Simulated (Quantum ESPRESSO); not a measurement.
## PbF2 (Fluorocronite): pressure against volume, fitted and tested on a withheld row

The database entry behind the starting cell differs from later determinations by our own check (0.1 to 0.3 % short, probably kX units), so it need not match the best structure at ambient conditions.

System: PbF2 (Fluorocronite), 1 Pb and 2 F in the cell, space group Fm-3m. From the study “PbF2 (Fluorocronite): from Born charge to LO-TO splitting”.

Method: DFT LDA, scalar-relativistic, plane waves, GBRV ultrasoft pseudopotentials (Quantum ESPRESSO 7.5). Settings shared by all rows: cutoff 55 Ry, 8×8×8 k-mesh, fixed occupations, SCF threshold 1.00e-12 Ry.

Each row is one run; the cell is scaled evenly and the fractional positions agree within 0.0002.

Computed values, one withheld (times on 4 MPI ranks of Arm Neoverse V1, shared host):

```tsv
volume (Å³/atom)	pressure (GPa)	time
15.325	6.38	11 s
15.814	2.94	12 s
16.303	?	10 s
16.792	-2.39	13 s
17.281	-4.44	12 s
```

What pressure should the row at volume = 16.303 Å³/atom hold? Fit a suitable law to the other rows.

**Law.** The bulk modulus is B = −dP/d ln V, and it changes with volume, so the pressure is fitted as a parabola in u = ln(V/16.303). In symbols, P = c0 + c1 u + c2 u², with pressure in GPa.

**Fit.** Least squares on 4 rows gives c0 = 0.043225, c1 = -89.1741 and c2 = 212.298.

```tsv
volume (Å³/atom)	u	computed	fit	computed − fit
15.325	-0.061864	6.38	6.372	0.008
15.814	-0.030454	2.94	2.956	-0.016
16.792	0.029553	-2.39	-2.407	0.017
17.281	0.058258	-4.44	-4.431	-0.009
```

At V = 16.303, where u = 0, the slope gives B = −dP/d ln V = 89.2 GPa. The fit crosses zero pressure at u = 4.9e-4, V = 16.31 Å³/atom.

**Prediction.** At volume = 16.303 Å³/atom, u = 0, so the law predicts 0.043 GPa. The computed value is 0.04 GPa, within one unit of its last digit of the prediction. The row lies between fitted rows, so this is an interpolation.

[Host names and launcher messages were left out of these logs when they were recorded.]

[Logs are printed without paths, hosts, clocks, repeated set-up lines and the standing remarks that a program may print on its own settings, such as how far it seeks lower states.]

[Hosts, paths, dates, database ids (printed as entryN), source tags and the programs' standing remarks are cut or masked in the printed files.]
